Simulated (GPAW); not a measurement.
Records of electronic-structure calculations.

**Optical response of TiTe2**

Symmetry: P-3m1, No. 164, trigonal system. Conventional cell: a = 3.777 Å, b = 3.777 Å, c = 6.498 Å, α = 90.00°, β = 90.00°, γ = 120.00°. Nearest to Te lie 3 Ti at 2.77 Å. Ti has 6 Te at 2.77 Å nearest. Farther neighbours and most contacts between anions are not listed.

```xyz
3
Lattice="3.7770 0.0000 0.0000 -1.8885 3.2710 0.0000 0.0000 0.0000 6.4980" Properties=species:S:1:pos:R:3 pbc="T T T"
Te    0.0000    2.1807    4.7903
Te    1.8885    1.0903    1.7077
Ti    0.0000    0.0000    0.0000
```

```yaml
method: DFT, LDA, plane-wave PAW (GPAW data sets), scalar-relativistic, RPA, optical limit (and 2 further levels or steps)
program: GPAW 26.7.0
settings_of_one_run: response mesh 16×16×8, line width 0.15 eV, carrier damping 0.05 eV, local field cutoff 50 eV, cutoff 450 eV, RPA kernel
cost: 3 runs, 8.5 min in all on 1 thread of Arm Neoverse V1, shared host (the runs of this entry)
notes: In this version of GPAW the matrix elements of the optical limit are incomplete, which can lower ε − 1 by up to a tenth where first-row anions or d states rule, and shift it by more in d metals. GPAW’s carrier term has the form −ωp²/(ω + i·rate)², which damps like twice the rate and fails at low energy, so the curves leave the lowest energies out. The carriers’ damping of 0.05 eV is typed, not computed; it shapes the response at the lowest energies. Spin-orbit coupling is left out although heavy atoms are present.
main_peak_of_the_optical_conductivity_above_1_ev_first_axis: 7.34 eV
centre_of_weight_of_the_strongest_loss_peak_in_the_window_first_axis: 18.1 eV
```

At this level (LDA, RPA) TiTe2 is a metal; it reflects 42 % at 550 nm for E ∥ x. A polished face would reflect 37 % of daylight and look grey (CIE x = 0.317, y = 0.333 under D65).

[Machine, clock and banner lines and Python warnings are left out of the logs.]

[Logs are printed without paths, hosts, clocks, repeated set-up lines and the standing remarks that a program may print on its own settings, such as how far it seeks lower states.]

[Hosts, paths, dates, database ids (printed as entryN), source tags and the programs' standing remarks are cut or masked in the printed files.]
